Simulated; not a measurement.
# NaGdS2: which shell does photoemission see at 21.2 and 150 eV? (LDA)

The valence band of NaGdS2 mixes several shells. Work out by hand which one leads the spectrum's area at each photon energy.

Filled states come from the projected DOS of the program (LDA+U, plane waves); cross sections σ and asymmetry parameters β are those of free atoms in a Dirac–Hartree–Slater calculation. A shell's area is states × σ × angular factor, which is 1 − β·P₂(cos θ)/2 for unpolarised light, with θ = 60° from the beam and P₂ = -0.125.

**At 21.2 eV** (states counted from 9.7 eV below the zero; other shells add 0.048 to the products' sum of 18.6):

```
shell  filled states a cell  cross section (Mb an electron)     β  angular factor  product  share by hand (%)  share in the simulated spectrum (%)
Gd 5d                  1.59                             3.8  0.61            1.04     6.29                 34                                   34
Gd 4f                  7.03                          0.0927  1.39            1.09    0.708                  4                                    4
 S 3p                  9.60                            1.08  1.85            1.12     11.6                 62                                   62
Na 2p                  0.00                               0  0.00            1.00        0                  0                                    0
```

**At 150 eV** (states counted from 23.9 eV below the zero; other shells add 0.46 to the products' sum of 8.23):

| shell | filled states a cell | cross section (Mb an electron) | β | angular factor | product | share by hand (%) | share in the simulated spectrum (%) |
| --- | --- | --- | --- | --- | --- | --- | --- |
| Gd 5d | 1.95 | 0.00564 | -0.40 | 0.98 | 0.0108 | 0 | 0 |
| Gd 4f | 7.05 | 0.655 | 0.40 | 1.03 | 4.73 | 57 | 58 |
| S 3p | 9.70 | 0.0706 | 1.59 | 1.10 | 0.753 | 9 | 9 |
| Na 2p | 5.99 | 0.348 | 1.48 | 1.09 | 2.28 | 28 | 27 |

S 3p leads at 21.2 eV and Gd 4f at 150 eV. Between the two energies σ of S 3p changes by a factor 0.065 and that of Gd 4f by 7.1, so their ratio moves 108-fold in favour of the second. The simulated spectrum uses the same rule on the energy-resolved DOS, so the two share columns agree within a few points.

Only crystals where the two columns agree within 4 points and the lead is clear are worked in this form. Free-atom cross sections ignore the solid's final states, no escape depth or background enters, and the count of states a shell hangs on the projection.

Run time: 12 s on 4 threads of Intel Xeon Platinum 8488C (Sapphire Rapids), shared host (SCF, states at listed k-points, bands and DOS, LDA+U, spin-polarised, NaGdS2, 4 atoms, k-mesh 8×8×8, cutoff 420 eV, dense mesh 10×10×10).

[Logs are printed without paths, hosts, clocks, repeated set-up lines and the standing remarks that a program may print on its own settings, such as how far it seeks lower states.]
